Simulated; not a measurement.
# P_N (−1) in a 120-atom cell of Be3N2 (P6_3/mmc), part 2 of 2

Wanted: the geometry of P_N at charge −1 in Be3N2 (P6_3/mmc), and the states that it brings. We take a cell of 120 host atoms with 1 N taken out and 1 P put in.

Plane-wave PAW DFT, PBEsol; relaxation and single points of a defect supercell at fixed charge in a uniform background.

So far: Starting point; Relaxation, PBEsol.

### 3. Single point

Level of this step: plane-wave PAW DFT, PBEsol; single point of a charged defect supercell on the structure relaxed with PBEsol.

Defect states can disperse in a cell of this size, so the energy is taken again at a 2×2×2 shifted mesh, on the relaxed structure. This run also reports how far each state near the gap is spread, and the spin density at the nuclei.

The sampling is now a 2×2×2 shifted mesh.

qm1_M1.point/input.yaml

```yaml
crystal:
  checkpoint: "../qm1_M1.relax.run"
  host: checkpoint
total_charge: -1
basis:
  ecutwfc: 420
  xc_grid: 2
hamiltonian:
  xc: pbesol
kpoints:
  mp_grid: { grid: [2, 2, 2], shift: [0.5, 0.5, 0.5] }
magnetization:
  spin_polarized: true
  initial_magnetization: 1
  spin_locking: { lock_magnetization: hard }
scf:
  occupations: { method: fermi_dirac, width: 0.01 }
  max_iter: 100
output:
  forces: true
  eigenvalues: true
  charged_corrections:
    epsilon: [4.54, 4.54, 5.47]
    static_epsilon: [11.71, 11.71, 32.82]
    defect_position: [0.5, 0.5, 0.5]
  eigenstates: { localisation: true }
  populations: true
  efg: {}
  band_densities: [{ bands: [v1, v1] }, { bands: [c1, c1] }]
  write_density: true
  write_potential: true
  volumetric_format: npy
checkpoint:
  read: "../qm1_M1.relax.run"
  write: "../qm1_M1.point.run"
  compress: false
  write_wavefunctions: false
  write_every: 100000
```

The run is started by

```
$ dft run input.yaml --threads 4 --pin off --max-ram 7536MiB --backend cpu --events-out ev --progress --plain --runs-dir out
```

Numbers of over 12 decimals in the logs are rounded to 6 here.

What it wrote:

```text
[...]
crystal.checkpoint: the structure is that of <dir>, a `relax` run, at its step 8: its result, under pbesol at a charge of -1 e; 120 atoms read, 0 with a starting moment; crystal.structure_sha256 for this input is
[...]
Crystal: 120 atoms, lattice volume = 812.349 Å³
Basis set: ecut = 420 eV, 15933 PW (Γ), exchange–correlation on 144×144×144 points (8 copies of the dense FFT grid, shifted against one another)
Bands: 313, of which v1, the nominal top of the filled ones, is band 193 counted from 1 (192 counted from 0)
Symmetry: 1 space group operations
[...]
k-points: 4 of 8 (time reversal used)
[...]
Starting moments: Σ|m| = 1 μB on 120 of 120 sites; this step starts from the density that it was given
[...]
SCF iter   8: F=-25151.966708 eV  HF=-25151.966708 eV  |F-HF|=8.26e-10  |Δ(HF+E_count)|=   3.63e-9  Δρ=2.11e-7 (↑2.02e-7 ↓2.11e-7)  dr2=1.15e-9  dr2_m=3.18e-11  M=1.000 μB ∫|m|=1.073 μB  ethr=1.55e-12  ⟨swp⟩=6.0  Hψ=9491  notcnv=0
SCF 1 converged in 8 iterations: F = -25151.966708 eV  dr2 = 1.15e-9
[...]
SCF converged after 8 iterations
Stability checked in part: among states of this total moment the steps that led to this state did not find it unstable. No probe was made; neither looks for a lower state of another moment (fixed_total_moment; see scf.lower_state_search)
Magnetization: 1.0000 μB (193.0000 up, 192.0000 down)
Absolute magnetization: 1.0731 μB (∫|ρ↑−ρ↓|, with the PAW one-centre terms)
[...]
Per-site moments (μB) at R_I (Å): [(0.00172986, 0.685468), (0.0024576, 0.685723), (0.00173671, 0.685429), [... 117 left out ...]
Free energy (F): -25151.966708 eV
[...]
Internal energy: -25151.966287 eV  (E = F + TS)
E sigma→0 (E₀):  -25151.966497 eV
Entropy (-TS):   -0.000421 eV (-0.004 meV/atom)
Fermi energy:    11.909444 (↑ 11.936013, ↓ 10.030989) eV
[...]
--- Forces (eV/Å), atoms counted from 1 ---
  atom   1  Be     0.01006005    -0.05185979     0.01113293
  atom   2  Be    -0.00118859    -0.03746361     0.03449890
  [... 3 atoms left out ...]
  atom   6  Be     0.00080309     0.09970263     0.05611019
  [... 35 atoms left out ...]
  atom  42  Be     0.00763590     0.02808057     0.01772542
  [... 27 atoms left out ...]
  atom  70  Be    -0.00712085     0.02817527     0.01862066
  [... 23 atoms left out ...]
  atom  94  Be     0.00661980    -0.02895457    -0.01748583
  atom  95  Be    -0.00885805    -0.02857972    -0.01892331
  [... 5 atoms left out ...]
  atom 101  Be    -0.00106296    -0.10023333    -0.05449087
  [... 1 atom left out ...]
  atom 103  Be    -0.00093404     0.04549750    -0.02288494
  [... 2 atoms left out ...]
  atom 106  Be    -0.00130585    -0.04646455     0.02155233
  [... 5 atoms left out ...]
  atom 112  P      0.00038317     0.00010210     0.00027928
  atom 113  N      0.02295198     0.02758987     0.01076060
  [... 7 atoms left out ...]
  max |Σ_I F_I| component: 1.93e-5 eV/Å
--- PAW observables at the nuclei: V_zz in 10²¹ V/m², potentials from the cell's mean, atoms counted from 1 ---
  [... 10 lines on atoms farther from the defect left out ...]
  atom   6  Be V_zz =    -0.330998   η = 0.7423   by run symmetry: allowed
            electrostatic potential = -244.187192 V   contact ρ = 235.758148 e/Å³   contact ρ_s (e/Å³): all electrons -0.001329, valence +0.000544
  [... 70 lines on atoms farther from the defect left out ...]
  atom  42  Be V_zz =    -0.335405   η = 0.6687   by run symmetry: allowed
[...]
atom  70  Be V_zz =    -0.336597   η = 0.6669   by run symmetry: allowed
[...]
atom  94  Be V_zz =    -0.334119   η = 0.6721   by run symmetry: allowed
[...]
atom  95  Be V_zz =    -0.334860   η = 0.6734   by run symmetry: allowed
[...]
atom 101  Be V_zz =    -0.332606   η = 0.7376   by run symmetry: allowed
[...]
atom 103  Be V_zz =    +0.873870   η = 0.0203   by run symmetry: allowed
[...]
atom 106  Be V_zz =    +0.874891   η = 0.0205   by run symmetry: allowed
[...]
atom 112  P  V_zz =    +1.671280   η = 0.0090   by run symmetry: allowed
[...]
atom 113  N  V_zz =    +1.651761   η = 0.1494   by run symmetry: allowed
[...]
F Makov-Payne    = n/a  (the rows are of the electrons' constant alone; dft place-levels tells what screens the charge)
[...]
--- Band table (eV; the first three rows and the last of 8) ---
[...]
[... further k-points left out ...]
--- Löwdin populations: 120 sites ---
  site symbol       q [e]    m [muB]
     0     Be      0.5217     0.0015
     1     Be      0.5211     0.0013
  [... 3 atoms left out ...]
     5     Be      0.5230     0.0018
  [... 35 atoms left out ...]
    41     Be      0.5219     0.0010
  [... 27 atoms left out ...]
    69     Be      0.5219     0.0010
  [... 23 atoms left out ...]
    93     Be      0.5220     0.0010
    94     Be      0.5219     0.0010
  [... 5 atoms left out ...]
   100     Be      0.5229     0.0018
  [... 1 atom left out ...]
   102     Be      0.5093     0.0003
  [... 2 atoms left out ...]
   105     Be      0.5093     0.0003
  [... 5 atoms left out ...]
   111      P      6.8819    -0.0008
   112      N      6.7890     0.0023
  [... 7 atoms left out ...]
  spilling = 0.051374 (of n_electrons = 385.000000)
--- Band densities, each state counted as filled ---
  window                                       electrons  max residual (eV)  cut levels
  bands: [v1, v1]                    1.000000 + 1.000000             1.0e-4           0
  bands: [c1, c1]                    1.000000 + 1.000000             1.1e-4           0
```

Wall time 5.1 min (4 threads of Arm Neoverse V1, shared host); peak memory 5.3 GiB; 18 min of CPU time.

In the SCF lines HF is the Harris–Foulkes energy and dr2 the Hartree energy of the density residual, in eV; the loop may stop once dr2 is under the threshold and the program's other checks hold. Hψ counts applications of the Hamiltonian.

Under PBEsol at a 2×2×2 shifted mesh the largest force component on this structure is 0.10 eV/Å, so it isn't at rest in these settings.

States next to the filling edge at the first k-point, on the run's own zero (eigenstates.tsv). The participation number counts the atoms that a state is spread over, of 120; bands count from 0.

```
spin  band  energy (eV)  occupation  participation  largest share on  share
down   186        7.387        1.00           62.3               N26   0.03
down   187        7.407        1.00           56.1               N30   0.03
down   188        7.570        1.00           60.8              P112   0.03
down   189        7.918        1.00           19.3              P112   0.17
down   190        7.963        1.00           13.8              P112   0.22
down   191        8.079        1.00           27.4              P112   0.13
down   192       12.269        0.00          111.4              Be11   0.01
down   193       12.420        0.00           86.7              Be18   0.02
down   194       12.454        0.00           83.1              Be44   0.03
down   195       12.873        0.00           83.7              Be44   0.03
down   196       12.981        0.00           69.9              Be13   0.05
  up   186        7.381        1.00           62.3               N26   0.03
  up   187        7.402        1.00           55.9               N30   0.03
  up   188        7.565        1.00           60.7              P112   0.03
  up   189        7.909        1.00           19.5              P112   0.17
  up   190        7.955        1.00           13.8              P112   0.22
  up   191        8.072        1.00           27.8              P112   0.13
  up   192       12.214        0.00          110.2              Be11   0.01
  up   193       12.354        0.00           86.7              Be18   0.02
  up   194       12.429        0.00           82.3              Be44   0.03
  up   195       12.837        0.00           88.6              Be44   0.02
  up   196       12.921        0.00           70.7              Be13   0.05
```

Löwdin populations of the atoms near the centre, and their excess over far atoms of the same element, which can also hold differences between inequivalent host sites (the log counts sites from 0):

| atom | distance from the centre (Å) | electrons | excess |
| --- | --- | --- | --- |
| P112 | 0.00 | 6.882 | - |
| Be42 | 2.04 | 0.522 | 0.002 |
| Be70 | 2.04 | 0.522 | 0.002 |
| Be94 | 2.04 | 0.522 | 0.002 |
| Be95 | 2.04 | 0.522 | 0.002 |
| Be101 | 2.05 | 0.523 | 0.003 |
| Be6 | 2.05 | 0.523 | 0.003 |
| Be103 | 2.23 | 0.509 | -0.011 |

The atoms' spheres hold 0.23 of the 1 μB, none over 0.01 μB.

Contact couplings A = (2/3) μ0 ge μB gN μN ρs / (2S h), for each element's most abundant magnetic isotope:

| atom | isotope | distance from the centre (Å) | contact spin density (e/Å³) | A (MHz) |
| --- | --- | --- | --- | --- |
| N20 | 14N | 5.62 | 0.441 | 21.1 |
| N110 | 14N | 5.62 | 0.441 | 21.1 |
| N111 | 14N | 5.62 | 0.441 | 21.1 |
| N21 | 14N | 5.62 | 0.441 | 21.1 |
| N49 | 14N | 6.90 | 0.400 | 19.2 |
| N79 | 14N | 6.91 | 0.400 | 19.2 |
| N114 | 14N | 2.91 | 0.370 | 17.7 |
| N24 | 14N | 2.91 | 0.370 | 17.7 |
| N113 | 14N | 2.91 | 0.370 | 17.7 |
| N23 | 14N | 2.91 | 0.370 | 17.7 |

Spin density in the ac plane at fractional y = 0.500, through the centre, with atoms of Be and N and P within 0.45 Å of it.

Ten even steps from '0' (-0.27 × 1e-2 e/Å³) to '9' (1.19 × 1e-2 e/Å³), each cell a mean:
```
7421122333321000112221111137
2222223444432111122211111122
2222223444432211221111111222
4332113344332211111122112233
4321001222222111111111111234
2211001111111111111111111122
4321001222222111111111111223
5432112333322211111111112234
3333223444332211211112222223
2222223444433111222112222222
4312123333333211111121111124
9521112222222111112222111237
7421111222111112233332211125
2211111211111112344444322222
2222222211222112344444322322
4322211111111112233333212334
5322111111111112222222101234
2221111111111111111111000122
3321111111111111222221000123
4322111211111112223332211234
3222111111122112334444312333
2111111111221112344544322222
5321111122111001234443222123
9621111222221000123322111137
```
Columns run along a (9.8 Å), rows up along c (9.7 Å). Atoms in or near the plane, at fractional coordinates: Be at (0.34, 0.08), Be at (0.16, 0.58), Be at (0.17, 0.92), Be at (0.31, 0.42), Be at (0.00, 0.25), Be at (0.00, 0.75), N at (0.00, 0.00), N at (0.00, 0.50), N at (0.33, 0.25), N at (0.16, 0.75), Be at (0.83, 0.08), Be at (0.69, 0.58), Be at (0.66, 0.92), Be at (0.84, 0.42) and more.

Valence density in the ac plane at fractional y = 0.500, through the centre, with atoms of Be and N and P within 0.45 Å of it. It is the smooth field of the valence electrons, not physical close to the nuclei.

Values in e/Å³, 13 rows by 16 columns, each cell a mean:
```
2.0 0.7 0.2 0.2 0.2 0.1 0.3 1.5 2.0 0.7 0.2 0.2 0.2 0.1 0.3 1.5
0.3 0.3 0.4 0.3 0.1 0.1 0.1 0.2 0.3 0.3 0.4 0.3 0.1 0.1 0.1 0.2
0.2 0.8 2.3 1.6 0.3 0.1 0.1 0.2 0.2 0.7 2.2 1.7 0.3 0.1 0.2 0.2
0.2 0.9 2.7 1.9 0.3 0.1 0.2 0.2 0.2 0.8 2.6 2.1 0.4 0.1 0.2 0.2
0.2 0.3 0.5 0.4 0.1 0.1 0.1 0.3 0.3 0.3 0.5 0.5 0.2 0.1 0.1 0.2
1.4 0.5 0.2 0.2 0.2 0.1 0.3 0.6 0.6 0.6 0.3 0.2 0.2 0.1 0.3 1.1
3.0 0.8 0.2 0.2 0.2 0.2 0.6 0.5 0.4 0.7 0.3 0.2 0.2 0.2 0.5 2.4
0.8 0.3 0.1 0.1 0.2 0.2 0.4 0.6 0.6 0.4 0.1 0.1 0.2 0.1 0.3 0.7
0.2 0.1 0.1 0.1 0.5 0.9 0.5 0.3 0.2 0.2 0.1 0.1 0.5 1.0 0.5 0.2
0.1 0.2 0.1 0.2 1.6 3.3 1.6 0.3 0.1 0.2 0.1 0.2 1.5 3.3 1.7 0.4
0.2 0.2 0.1 0.2 0.8 1.7 0.8 0.2 0.1 0.1 0.1 0.1 0.7 1.6 0.9 0.2
0.5 0.2 0.1 0.1 0.2 0.2 0.3 0.4 0.4 0.2 0.1 0.1 0.2 0.2 0.3 0.4
2.7 0.8 0.2 0.2 0.2 0.2 0.5 2.1 2.7 0.8 0.2 0.2 0.2 0.2 0.5 2.1
```
Columns run along a (9.8 Å), rows up along c (9.7 Å). Atoms in or near the plane, at fractional coordinates: Be at (0.34, 0.08), Be at (0.16, 0.58), Be at (0.17, 0.92), Be at (0.31, 0.42), Be at (0.00, 0.25), Be at (0.00, 0.75), N at (0.00, 0.00), N at (0.00, 0.50), N at (0.33, 0.25), N at (0.16, 0.75), Be at (0.83, 0.08), Be at (0.69, 0.58), Be at (0.66, 0.92), Be at (0.84, 0.42) and more.

Electrostatic potential energy in the ac plane at fractional y = 0.500, through the centre, with atoms of Be and N and P within 0.45 Å of it. With pseudopotentials it is smooth inside the atoms' cores, unlike the true potential.

Ten even steps from '_' (-49 eV) to '@' (12 eV), each cell a mean:
```
..==%%##====##%%@@@@@@@@##::__==%%**==++##@@@@@@@@@@##::
##%%%%++....++%%@@@@@@@@@@%%##%%%%==..::++%%@@@@@@@@@@%%
@@@@%%**--==##@@@@@@@@@@@@@@@@@@%%**--==##@@@@@@@@@@@@@@
%%@@@@%%####%%@@@@@@@@@@@@@@@@@@@@%%####%%@@@@@@@@@@@@%%
++##%%##--==##@@@@@@@@@@@@####%%@@##====##@@@@@@@@@@%%++
..==##==____++@@@@@@@@@@##==::++%%==____==@@@@@@@@@@**::
--++%%++..::**@@@@@@@@@@**::..==%%**....**@@@@@@@@@@##==
##%%@@%%####@@@@@@@@@@@@%%**++##%%%%####%%@@@@@@@@@@@@##
@@@@%%##++**%%@@@@@@@@@@@@%%%%@@@@%%**++**%%@@@@@@@@@@@@
@@@@%%==..::**%%@@@@@@@@%%####%%%%##==..--**@@@@@@@@@@@@
==**%%++::--**%%@@@@@@%%**::..==####++::==##@@@@@@@@%%++
__::##%%####%%%%%%%%@@%%--______++%%%%####%%%%%%%%@@**__
..==%%@@@@@@%%##++++##%%==____..**@@@@@@@@%%**==++####::
##%%@@@@@@@@%%++..::++%%##++==**%%@@@@@@@@%%==..::**%%%%
@@@@@@@@@@@@%%**----**%%@@%%%%@@@@@@@@@@@@%%++--==##@@@@
%%@@@@@@@@@@@@%%####%%@@%%####%%@@@@@@@@@@@@%%####%%@@@@
++##@@@@@@@@@@@@**==**%%##==--++%%@@@@@@@@@@**==++%%%%**
..==%%@@@@@@@@##::__..##**--..==%%@@@@@@@@%%::__..**##--
::++%%@@@@@@@@%%--__::##%%**++##@@@@@@@@@@%%==__::####==
##%%@@@@@@@@@@@@%%**##@@@@@@%%@@@@@@@@@@@@@@%%**##@@%%##
@@@@@@@@@@@@@@@@##++**%%@@@@@@@@@@@@@@@@@@%%##++**%%@@@@
@@@@@@@@@@@@@@%%==..::**@@@@@@@@@@@@@@@@@@##==..--##@@@@
--**@@@@@@@@@@%%==::--##%%++==**@@@@@@@@@@%%==::--##%%++
__::%%@@%%%%%%%%%%**##%%**____::%%@@%%%%@@%%##**##%%**__
```
Columns run along a (9.8 Å; values clipped at the 3rd and 97th percentile), rows up along c (9.7 Å). Atoms in or near the plane, at fractional coordinates: Be at (0.34, 0.08), Be at (0.16, 0.58), Be at (0.17, 0.92), Be at (0.31, 0.42), Be at (0.00, 0.25), Be at (0.00, 0.75), N at (0.00, 0.00), N at (0.00, 0.50), N at (0.33, 0.25), N at (0.16, 0.75), Be at (0.83, 0.08), Be at (0.69, 0.58), Be at (0.66, 0.92), Be at (0.84, 0.42) and more.

From the caveats of place-levels on the PBEsol run of this state at a 2×2×2 shifted mesh, each cut to its opening words:

- charge −1 (1 μB): it parts from the run at its places by a charge that spreads by about 4 Å along one vector (1.5 Å or more is wide), by its potential at epsilon [4.54, 4.54, [...]
- charge −1 (1 μB): a band-filling correction moves a carrier to the host's band edge, which changes its energy by -0.690 eV
- charge −1 (1 μB): its sublattices stand up to 0.0467 Å off the host's, which by the two runs' forces adds about +0.02 eV to its energy against the host's, and moves the band [...]
- charge −1 (1 μB): its moments are held at its close (magnetization.spin_locking), by a field of 0.002 eV a Bohr magneton, and its energy and levels are of the state that this [...]

### 4. Outcome

* charge: −1
* total moment: 1.00 μB, locked in the input
* energy gained in the first finished relaxation of this state as set up: 5.90 eV, from the randomly displaced start
* largest displacement from the ideal sites: 0.25 Å
* neighbours of P112: Be 2.04, Be 2.04, Be 2.04, Be 2.04, Be 2.05, Be 2.05 Å
* move of P112 off its site: 0.00 Å
* states at the filling edge: highest filled above lowest empty

What this shows: At charge −1 the cell relaxes by 5.90 eV from its start (a figure that depends in part on that start) in its first finished relaxation; after the last one (PBEsol) atoms stand up to 0.25 Å from the ideal sites. place-levels (PBEsol) holds charge −1 at 1 μB, and puts (0/−1) at 3.25 eV (with band filling) above the valence top, with a gap of 3.25 eV. The energy fell by 5.899 eV from the randomly displaced start; against the sites as typed, Be101 ends farthest off, by 0.25 Å, once the mean shift is taken out. Against a neutral run at the same places, place-levels reads the difference in charge as wide (4.03 Å where it is widest against the cell, wide from 1.47 Å); the carrier so read can be that of either run. Under PBEsol at a 2×2×2 shifted mesh, the highest filled level lies above the lowest empty one, over k-points or spin channels, under a smearing of 0.01 eV. Under PBEsol at a 2×2×2 shifted mesh, the place-levels run that reads this state adds a band-filling term of -0.69 eV, which it does where it finds carriers beyond a band edge of the host. Under PBEsol the spin or a carrier reads as spread out; as far as it is, those hyperfine couplings shrink as the cell grows and aren't those of a centre alone. Limits: PBEsol makes the gap too small and tends to spread out bound carriers; force components of up to 0.10 eV/Å remain in a run at the final settings.

[Logs are printed without paths, hosts, clocks, repeated set-up lines and the standing remarks that a program may print on its own settings, such as how far it seeks lower states.]

[Hosts, paths, dates, database ids (printed as entryN), source tags and the programs' standing remarks are cut or masked in the printed files.]

[A defect's name tells the site on which it was built; relaxed atoms can leave that site.]

[For some hosts the program warned that the k-mesh of the response run may be too coarse for force constants and the static dielectric constant; such warnings are not shown here.]
